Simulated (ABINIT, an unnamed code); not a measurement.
**A GW run on SnS2 (Berndtite-2T) in ABINIT, with inputs changed**

A base run on SnS2 (Berndtite-2T), then changed inputs.

Program: ABINIT 10.8.3. Level of theory: PBEsol and many-body steps on it, plane waves. Results are calculated unless marked as measured.

The database entry behind the starting cell differs from later determinations by our own check (c about 0.5 % short), so it need not match the best structure at ambient conditions.

### 1. Set-up

It takes space group P-3m1 (No. 164, trigonal). The conventional cell has a = 3.639 Å, b = 3.639 Å, c = 5.868 Å, α = 90.00°, β = 90.00°, γ = 120.00°. Nearest to Sn lie 6 S at 2.56 Å. S has 3 Sn at 2.56 Å nearest. Farther neighbours and most contacts between anions are not listed.

The cell and positions come from the Crystallography Open Database and are kept as given unless a step says otherwise.

### 2. Screening, 3×3×2 mesh, 98 bands, screening to 141.5 eV

This step: ABINIT 10.8.3; RPA screening on PBEsol, plane waves, norm-conserving pseudopotentials.

The RPA dielectric matrix is built and inverted for each q.

Contents of run.abi:

```
acell 3*1.0 Angstrom
rprim 
  3.639000000016 -0.000000000004 0.000000000000
  -1.819500000005 3.151466444388 0.000000000000
  0.000000000000 0.000000000000 5.868000000000
ntypat 2
znucl 50 16
natom 3
typat 1 2 2
xred 
  0.000000000000 0.000000000000 0.000000000000
  0.333333333333 0.666666666667 0.250000000000
  0.666666666667 0.333333333333 0.750000000000
pp_dirpath "pseudos"
pseudos "Sn.upf, S.upf"
ecut 38
ngkpt 3 3 2
nshiftk 1
shiftk 0 0 0
kptopt 1
chksymbreak 0
istwfk *1
occopt 1
irdwfk 1
optdriver 3
nband 98
ecuteps 5.2
inclvkb 2
awtr 1
symchi 1
indata_prefix "in"
outdata_prefix "out"
tmpdata_prefix "tmp"
```

On the command line:

```console
$ OMP_NUM_THREADS=1 mpirun -n 4 abinit run.abi > log
```

Log:

```text
.Version 10.8.3 of ABINIT. v10.8.2 released Aug 2026.

 Symmetries : space group P-3 m 1 (#164); Bravais hP (primitive hexag.)
[... echo of the input left out ...]
== DATASET  1 ==================================================================
-   mpi_nproc: 4, omp_nthreads: 1 (-1 if OMP is not activated)

--- !DatasetInfo
iteration_state: {dtset: 1, }
dimensions: {natom: 3, nkpt: 6, mband: 98, nsppol: 1, nspinor: 1, nspden: 1, mpw: 5155, }
cutoff_energies: {ecut:  38.0, pawecutdg:  -1.0, }
electrons: {nelect:   3.40000000E+01, charge:   0.00000000E+00, occopt:   1.00000000E+00, tsmear:   1.00000000E-02, }

 SCREENING: Calculation of the susceptibility and dielectric matrices

 Based on a program developped by R.W. Godby, V. Olevano, G. Onida, and L. Reining.
 Incorporated in ABINIT by V. Olevano, G.-M. Rignanese, and M. Torrent.
.Using double precision arithmetic ; gwpc =  8

[... cell and pseudopotentials left out ...]
--------------------------------------------------------------------------------

 ==== K-mesh for the wavefunctions ====
 Number of points in the irreducible wedge :     6
[... list of points left out ...]
 Together with 12 symmetry operations and time-reversal symmetry
 yields    18 points in the full Brillouin Zone.

 ==== Q-mesh for the screening function ====
 Number of points in the irreducible wedge :     6
[... list of points left out ...]
 Together with 12 symmetry operations and time-reversal symmetry
 yields    18 points in the full Brillouin Zone.

 setmesh: FFT mesh size selected  =    24x   24x   45
          total number of points  =        25920

 vcoul_init : cutoff-mode = AUXILIARY_FUNCTION
 q-points for optical limit:   1
     1)      0.000010    0.000020    0.000030

- screening: taking advantage of time-reversal symmetry
- Maximum band index for partially occupied states nbvw = 17
- Remaining bands to be divided among processors   nbcw = 81
- Number of bands treated by each node ~20

 Number of electrons calculated from density =   34.0000; Expected =   34.0000
 average of density, n =  0.074868
 r_s =    1.4719
 omega_plasma =   26.3939 [eV]

 calculating chi0 at frequencies [eV] :
  1    0.000000E+00    0.000000E+00
  2    0.000000E+00    2.639395E+01

--------------------------------------------------------------------------------
  q-point number  1        q = ( 0.000000, 0.000000, 0.000000) [r.l.u.]
--------------------------------------------------------------------------------
[... chi0 elements left out ...]
 For q-point:  0.000010 0.000020 0.000030
  dielectric constant =  11.8627
  dielectric constant without local fields =  13.7654

  Average fulfillment of the sum rule on Im[epsilon] for q-point    1 :     56.22  [%]
[... wings left out ...]
  q-point number  2        q = ( 0.333333, 0.000000, 0.000000) [r.l.u.]
--------------------------------------------------------------------------------
[... chi0 elements left out ...]
  Average fulfillment of the sum rule on Im[epsilon] for q-point    2 :     61.29  [%]

 [... 4 further q-points ...]
```

It took 20 s on 4 MPI ranks of Arm Neoverse V1, shared host; peak memory 0.77 GiB.

Numbers from this step:

- ε∞ with local fields, on this mesh, along the program's q direction: 11.86
- the same without local fields: 13.77
- plasma frequency: 26.39 eV
- plane waves in the screening matrix: 263

Local fields lower ε∞ by 14 %. On a Γ-centred mesh this coarse the value itself is usually too large, while a short band sum pulls it down.

### 3. Base

The self-energy is evaluated for the states that the input lists, and the levels follow from it, in one-shot runs by the linearised quasiparticle equation.

This step: G0W0 on PBEsol, plane waves, norm-conserving pseudopotentials.

Changes to run.abi since step 2:

```diff
@@ -24,8 +24,17 @@
 irdwfk 1
-optdriver 3
+optdriver 4
 nband 98
+gwcalctyp 0
+ecutsigx 38
+symsigma 1
+nkptgw 2
+kptgw 
+  0.0000000000 0.0000000000 0.0000000000
+  0.3333333333 0.0000000000 0.5000000000
+bdgw 
+  15 19
+  16 19
 ecuteps 5.2
-inclvkb 2
-awtr 1
-symchi 1
+irdscr 1
+ppmodel 1
 indata_prefix "in"
```

Log:

```text
.Version 10.8.3 of ABINIT. v10.8.2 released Aug 2026.

 Symmetries : space group P-3 m 1 (#164); Bravais hP (primitive hexag.)
[... echo of the input left out ...]
== DATASET  1 ==================================================================
-   mpi_nproc: 4, omp_nthreads: 1 (-1 if OMP is not activated)

--- !DatasetInfo
iteration_state: {dtset: 1, }
dimensions: {natom: 3, nkpt: 6, mband: 98, nsppol: 1, nspinor: 1, nspden: 1, mpw: 5155, }
cutoff_energies: {ecut:  38.0, pawecutdg:  -1.0, }
electrons: {nelect:   3.40000000E+01, charge:   0.00000000E+00, occopt:   1.00000000E+00, tsmear:   1.00000000E-02, }

 SIGMA: Calculation of the GW corrections

 Based on a program developped by R.W. Godby, V. Olevano, G. Onida, and L. Reining.
 Incorporated in ABINIT by V. Olevano, G.-M. Rignanese, and M. Torrent.
.Using double precision arithmetic ; gwpc =  8

[... cell and pseudopotentials left out ...]
--------------------------------------------------------------------------------

 ==== K-mesh for the wavefunctions ====
 Number of points in the irreducible wedge :     6
[... list of points left out ...]
 Together with 12 symmetry operations and time-reversal symmetry
 yields    18 points in the full Brillouin Zone.

 ==== Q-mesh for screening function ====
 Number of points in the irreducible wedge :     6
[... list of points left out ...]
 Together with 12 symmetry operations and time-reversal symmetry
 yields    18 points in the full Brillouin Zone.

 vcoul_init : cutoff-mode = AUXILIARY_FUNCTION
 q-points for optical limit:   1
     1)      0.000010    0.000020    0.000030
 setmesh: FFT mesh size selected  =    36x   36x   64
          total number of points  =        82944

 Number of electrons calculated from density =   34.0000; Expected =   34.0000
 average of density, n =  0.074868
 r_s =    1.4719
 omega_plasma =   26.3939 [eV]

 === KS Band Gaps ===
  >>>> For spin  1
   Minimum direct gap =   1.8593 [eV], located at k-point      :   0.0000  0.0000  0.0000
   Fundamental gap    =   1.8187 [eV], Top of valence bands at :   0.0000  0.0000  0.0000
                                       Bottom of conduction at :   0.3333  0.0000  0.5000
 SIGMA fundamental parameters:
 PLASMON POLE MODEL  1
 number of plane-waves for SigmaX                 5155
 number of plane-waves for SigmaC and W            263
 number of plane-waves for wavefunctions          5155
 number of bands                                    98
 number of independent spin polarizations            1
 number of spinorial components                      1
 number of k-points in IBZ                           6
 number of q-points in IBZ                           6
 number of symmetry operations                      12
 number of k-points in BZ                           18
 number of q-points in BZ                           18
 number of frequencies for dSigma/dE                 9
 frequency step for dSigma/dE [eV]                0.25
 number of omega for Sigma on real axis              0
 max omega for Sigma on real axis  [eV]           0.00
 zcut for avoiding poles [eV]                     0.10

 EPSILON^-1 parameters (SCR file):
 dimension of the eps^-1 matrix on file            263
 dimension of the eps^-1 matrix used               263
 number of plane-waves for wavefunctions          5155
 number of bands                                    98
 number of q-points in IBZ                           6
 number of frequencies                               2
 number of real frequencies                          1
 number of imag frequencies                          1

 matrix elements of self-energy operator (all in [eV])

 Perturbative Calculation

--- !SelfEnergy_ee
iteration_state: {dtset: 1, }
kpoint     : [   0.000,    0.000,    0.000, ]
spin       : 1
KS_gap     :    1.859
QP_gap     :    2.865
Delta_QP_KS:    1.005
data: !SigmaeeData |
     Band     E0 <VxcDFT>   SigX SigC(E0)      Z dSigC/dE  Sig(E)    E-E0       E
       15   4.435 -13.574 -16.290   2.276   0.770  -0.299 -13.913  -0.339   4.096
       16   4.435 -13.574 -16.290   2.276   0.770  -0.299 -13.913  -0.339   4.096
       17   4.824 -13.400 -16.051   2.182   0.770  -0.298 -13.762  -0.361   4.463
       18   6.683 -13.131  -8.840  -3.483   0.797  -0.254 -12.487   0.644   7.327
       19   8.331 -11.117  -6.266  -4.083   0.809  -0.236 -10.496   0.621   8.952

--- !SelfEnergy_ee
iteration_state: {dtset: 1, }
kpoint     : [   0.333,    0.000,    0.500, ]
spin       : 1
KS_gap     :    2.369
QP_gap     :    3.357
Delta_QP_KS:    0.988
data: !SigmaeeData |
     Band     E0 <VxcDFT>   SigX SigC(E0)      Z dSigC/dE  Sig(E)    E-E0       E
       16   3.724 -12.645 -15.550   2.383   0.772  -0.296 -13.048  -0.403   3.321
       17   4.274 -13.273 -16.028   2.279   0.770  -0.299 -13.639  -0.366   3.908
       18   6.643 -12.888  -8.910  -3.197   0.795  -0.257 -12.266   0.621   7.264
       19   9.670 -11.087  -6.245  -4.144   0.803  -0.246 -10.526   0.560  10.230

== END DATASET(S) ==============================================================
================================================================================

 -outvars: echo values of variables after computation  --------
           etotal      0.0000000000E+00
            nband          98
             nkpt           6
          spgroup         164
 [... the other variables as echoed above ...]

 Calculation completed.
```

It took 9.9 s on 4 MPI ranks; peak memory 0.7 GiB.

This step gave:

```
G0W0 gap on the points computed              : 2.801 eV
starting gap on the mesh                     : 1.819 eV
k of the valence top                         : 0, 0, 0
k of the conduction bottom                   : 0.3333, 0, 0.5
Z at the valence top                         : 0.77
Z at the conduction bottom                   : 0.795
least direct G0W0 gap on the computed points : 2.864 eV
```

The gap on the mesh goes from 1.82 eV to 2.80 eV, a correction of +0.98 eV.

### 4. Smaller part of the screening matrix

Changes to run.abi since step 3:

```diff
@@ -36,3 +36,3 @@
   16 19
-ecuteps 5.2
+ecuteps 1.3
 irdscr 1
```

Log:

```text
.Version 10.8.3 of ABINIT. v10.8.2 released Aug 2026.

 Symmetries : space group P-3 m 1 (#164); Bravais hP (primitive hexag.)
[... echo of the input left out ...]
== DATASET  1 ==================================================================
-   mpi_nproc: 4, omp_nthreads: 1 (-1 if OMP is not activated)

--- !DatasetInfo
iteration_state: {dtset: 1, }
dimensions: {natom: 3, nkpt: 6, mband: 98, nsppol: 1, nspinor: 1, nspden: 1, mpw: 5155, }
cutoff_energies: {ecut:  38.0, pawecutdg:  -1.0, }
electrons: {nelect:   3.40000000E+01, charge:   0.00000000E+00, occopt:   1.00000000E+00, tsmear:   1.00000000E-02, }

 SIGMA: Calculation of the GW corrections

 Based on a program developped by R.W. Godby, V. Olevano, G. Onida, and L. Reining.
 Incorporated in ABINIT by V. Olevano, G.-M. Rignanese, and M. Torrent.
.Using double precision arithmetic ; gwpc =  8

[... cell and pseudopotentials left out ...]
--------------------------------------------------------------------------------

 ==== K-mesh for the wavefunctions ====
 Number of points in the irreducible wedge :     6
[... list of points left out ...]
 Together with 12 symmetry operations and time-reversal symmetry
 yields    18 points in the full Brillouin Zone.

 ==== Q-mesh for screening function ====
 Number of points in the irreducible wedge :     6
[... list of points left out ...]
 Together with 12 symmetry operations and time-reversal symmetry
 yields    18 points in the full Brillouin Zone.

 vcoul_init : cutoff-mode = AUXILIARY_FUNCTION
 q-points for optical limit:   1
     1)      0.000010    0.000020    0.000030
 setmesh: FFT mesh size selected  =    36x   36x   64
          total number of points  =        82944

 Number of electrons calculated from density =   34.0000; Expected =   34.0000
[...]
number of omega for Sigma on real axis              0
 max omega for Sigma on real axis  [eV]           0.00
 zcut for avoiding poles [eV]                     0.10

 EPSILON^-1 parameters (SCR file):
 dimension of the eps^-1 matrix on file            263
 dimension of the eps^-1 matrix used                35
 number of plane-waves for wavefunctions          5155
 number of bands                                    98
 number of q-points in IBZ                           6
 number of frequencies                               2
 number of real frequencies                          1
 number of imag frequencies                          1

 matrix elements of self-energy operator (all in [eV])

 Perturbative Calculation

--- !SelfEnergy_ee
iteration_state: {dtset: 1, }
kpoint     : [   0.000,    0.000,    0.000, ]
spin       : 1
KS_gap     :    1.859
QP_gap     :    2.707
Delta_QP_KS:    0.848
data: !SigmaeeData |
     Band     E0 <VxcDFT>   SigX SigC(E0)      Z dSigC/dE  Sig(E)    E-E0       E
       15   4.435 -13.574 -16.290   2.577   0.788  -0.268 -13.684  -0.110   4.325
       16   4.435 -13.574 -16.290   2.577   0.788  -0.268 -13.684  -0.110   4.325
       17   4.824 -13.400 -16.051   2.592   0.790  -0.266 -13.447  -0.047   4.777
[...]
--- !SelfEnergy_ee
iteration_state: {dtset: 1, }
kpoint     : [   0.333,    0.000,    0.500, ]
spin       : 1
KS_gap     :    2.369
QP_gap     :    3.299
Delta_QP_KS:    0.930
data: !SigmaeeData |
     Band     E0 <VxcDFT>   SigX SigC(E0)      Z dSigC/dE  Sig(E)    E-E0       E
[...]
18   6.643 -12.888  -8.910  -3.004   0.808  -0.237 -12.100   0.788   7.430
       19   9.670 -11.087  -6.245  -4.008   0.813  -0.231 -10.409   0.677  10.347

== END DATASET(S) ==============================================================
================================================================================

 -outvars: echo values of variables after computation  --------
           etotal      0.0000000000E+00
            nband          98
             nkpt           6
          spgroup         164
 [... the other variables as echoed above ...]

 Calculation completed.
```

The job ended after 3.6 s (4 MPI ranks; peak memory 0.58 GiB).

Numbers from this step:

* G0W0 gap on the points computed: 2.653 eV
* starting gap on the mesh: 1.819 eV
* k of the valence top: 0, 0, 0
* k of the conduction bottom: 0.3333, 0, 0.5
* Z at the valence top: 0.79
* Z at the conduction bottom: 0.808
* least direct G0W0 gap on the computed points: 2.708 eV

### 5. Unknown plasmon-pole model

Changes to run.abi since step 4:

```diff
@@ -36,5 +36,5 @@
   16 19
-ecuteps 1.3
+ecuteps 5.2
 irdscr 1
-ppmodel 1
+ppmodel 7
 indata_prefix "in"
```

Log:

```text
.Version 10.8.3 of ABINIT. v10.8.2 released Aug 2026.

 Symmetries : space group P-3 m 1 (#164); Bravais hP (primitive hexag.)
================================================================================
 Values of the parameters that define the memory need of the present run
     intxc =       0    ionmov =       0      iscf =       7    lmnmax =       6
     lnmax =       6     mgfft =      64  mpssoang =       3    mqgrid =    3078
     natom =       3  nloc_mem =       1    nspden =       1   nspinor =       1
    nsppol =       1      nsym =      12    n1xccc =    2501    ntypat =       2
    occopt =       1   xclevel =       2
-    mband =          98        mffmem =           1         mkmem =           2
       mpw =        5155          nfft =      102400          nkpt =           6
================================================================================
  Rough estimation (10% accuracy) of disk space for files :
================================================================================

--------------------------------------------------------------------------------
------------- Echo of variables that govern the present computation ------------
--------------------------------------------------------------------------------
 -outvars: echo values of preprocessed input variables --------
            acell      1.8897261259E+00  1.8897261259E+00  1.8897261259E+00 Bohr

             bdgw          15      19      16      19
      chksymbreak           0
             ecut      3.80000000E+01 Hartree
          ecuteps      5.20000000E+00 Hartree
         ecutsigx      3.80000000E+01 Hartree
          ecutwfn      3.80000000E+01 Hartree
-          fftalg         312
           irdscr           1
           irdwfk           1

[...]
pspatm : epsatm=   27.40034533
         --- l  ekb(1:nproj) -->
[...]
pspatm: atomic psp has been read  and splines computed

- S Generated using ONCVPSP code by D. R. Hamann
- 16.00000   6.00000  180301                  znucl, zion, pspdat
12 -116133 2 -1 1146                          pspcod,pspxc,lmax,lloc,mmax
     nproj     2     2     2
  pspatm : epsatm=    8.71840686
         --- l  ekb(1:nproj) -->
[...]
1    3.282851    0.896984
             2   -3.496974   -0.974265
 pspatm: atomic psp has been read  and splines computed

   1.52446341E+03                                ecore*ucvol(ha*bohr**3)
--------------------------------------------------------------------------------

 ==== K-mesh for the wavefunctions ====
 Number of points in the irreducible wedge :     6
 Reduced coordinates and weights :

     1)     0.00000000E+00  0.00000000E+00  0.00000000E+00       0.05556
     2)     3.33333333E-01  0.00000000E+00  0.00000000E+00       0.33333
     3)     3.33333333E-01  3.33333333E-01  0.00000000E+00       0.11111
[...]
Together with 12 symmetry operations and time-reversal symmetry
 yields    18 points in the full Brillouin Zone.

 ==== Q-mesh for screening function ====
 Number of points in the irreducible wedge :     6
 Reduced coordinates and weights :

[...]
5)     3.33333333E-01  0.00000000E+00  5.00000000E-01       0.33333
     6)     3.33333333E-01  3.33333333E-01  5.00000000E-01       0.11111

 Together with 12 symmetry operations and time-reversal symmetry
 yields    18 points in the full Brillouin Zone.

 vcoul_init : cutoff-mode = AUXILIARY_FUNCTION
 q-points for optical limit:   1
     1)      0.000010    0.000020    0.000030
 setmesh: FFT mesh size selected  =    36x   36x   64
          total number of points  =        82944

 Number of electrons calculated from density =   34.0000; Expected =   34.0000
 average of density, n =  0.074868
 r_s =    1.4719
 omega_plasma =   26.3939 [eV]

--- !BUG
message: |
    Wrong ppm%model: 7

--- !BUG
message: |
    Wrong ppm%model: 7

--- from the log ---
Wrong ppm%model: 7
```

Elapsed: 2.7 s, on 4 MPI ranks; peak memory 0.17 GiB.

The run stopped with an error after 2.7 s.

The program's words: Wrong ppm%model: 7

The fault put into this input: unknown plasmon-pole model.

### 6. Side by side

Times are wall times on 4 MPI ranks of Arm Neoverse V1, shared host, good to a factor of about two. A run's time includes the screening step that it read.

```
                                 run   mesh  bands  screening cutoff (eV)  DFT gap (eV)  gap on the mesh (eV)  direct (eV)  ε∞ used  time
                                base  3×3×2     98                  141.5         1.819                 2.801        2.864    11.86  30 s
smaller part of the screening matrix  3×3×2     98                   35.4         1.819                 2.653        2.708    11.86  24 s
```

### 7. Results

| Property | Result |
| --- | --- |
| base | 2.801 eV |
| smaller part of the screening matrix | 2.653 eV |
| known limits | not at the basis limit; no spin-orbit coupling; coarse k mesh |

**Reading.** Smaller part of the screening matrix: −0.148 eV against base (keys changed: ecuteps). Bands and cutoff are finite, so the gap is not at the basis limit. The miss can reach some tenths of an eV and take either sign; the mesh is an error of its own. In the G0W0 runs levels were corrected at 2 k points alone, so a gap called «on the mesh» is the least over those, and an edge elsewhere would be missed. A denser mesh or path gives a starting gap of 1.32 eV: the GW mesh misses a band edge, so its gaps are not the fundamental one. The 3×3×2 mesh is coarse for this cell, which bears on the long-range parts of exchange and screening. The many-body steps are scalar-relativistic: spin-orbit coupling is not in them.

[Paths, hosts, dates, memory and timing lines, banners, echoed tables and standing remarks are left out of the program output.]

[Logs are printed without paths, hosts, clocks, repeated set-up lines and the standing remarks that a program may print on its own settings, such as how far it seeks lower states.]

[Runs of the session that timed out or met a known fault of the program may be left out.]

[Hosts, paths, dates, database ids (printed as entryN), source tags and the programs' standing remarks are cut or masked in the printed files.]

[G0W0 gaps are taken among the corrected bands and points alone; a level outside them can change the order at an edge.]

[Where the unnamed code stands beside ABINIT at settings called matched, ABINIT's density can come from a denser mesh and the files from another edition; pairs whose starting gaps differed by over 0.03 eV were left out, so agreement reads better than it is.]
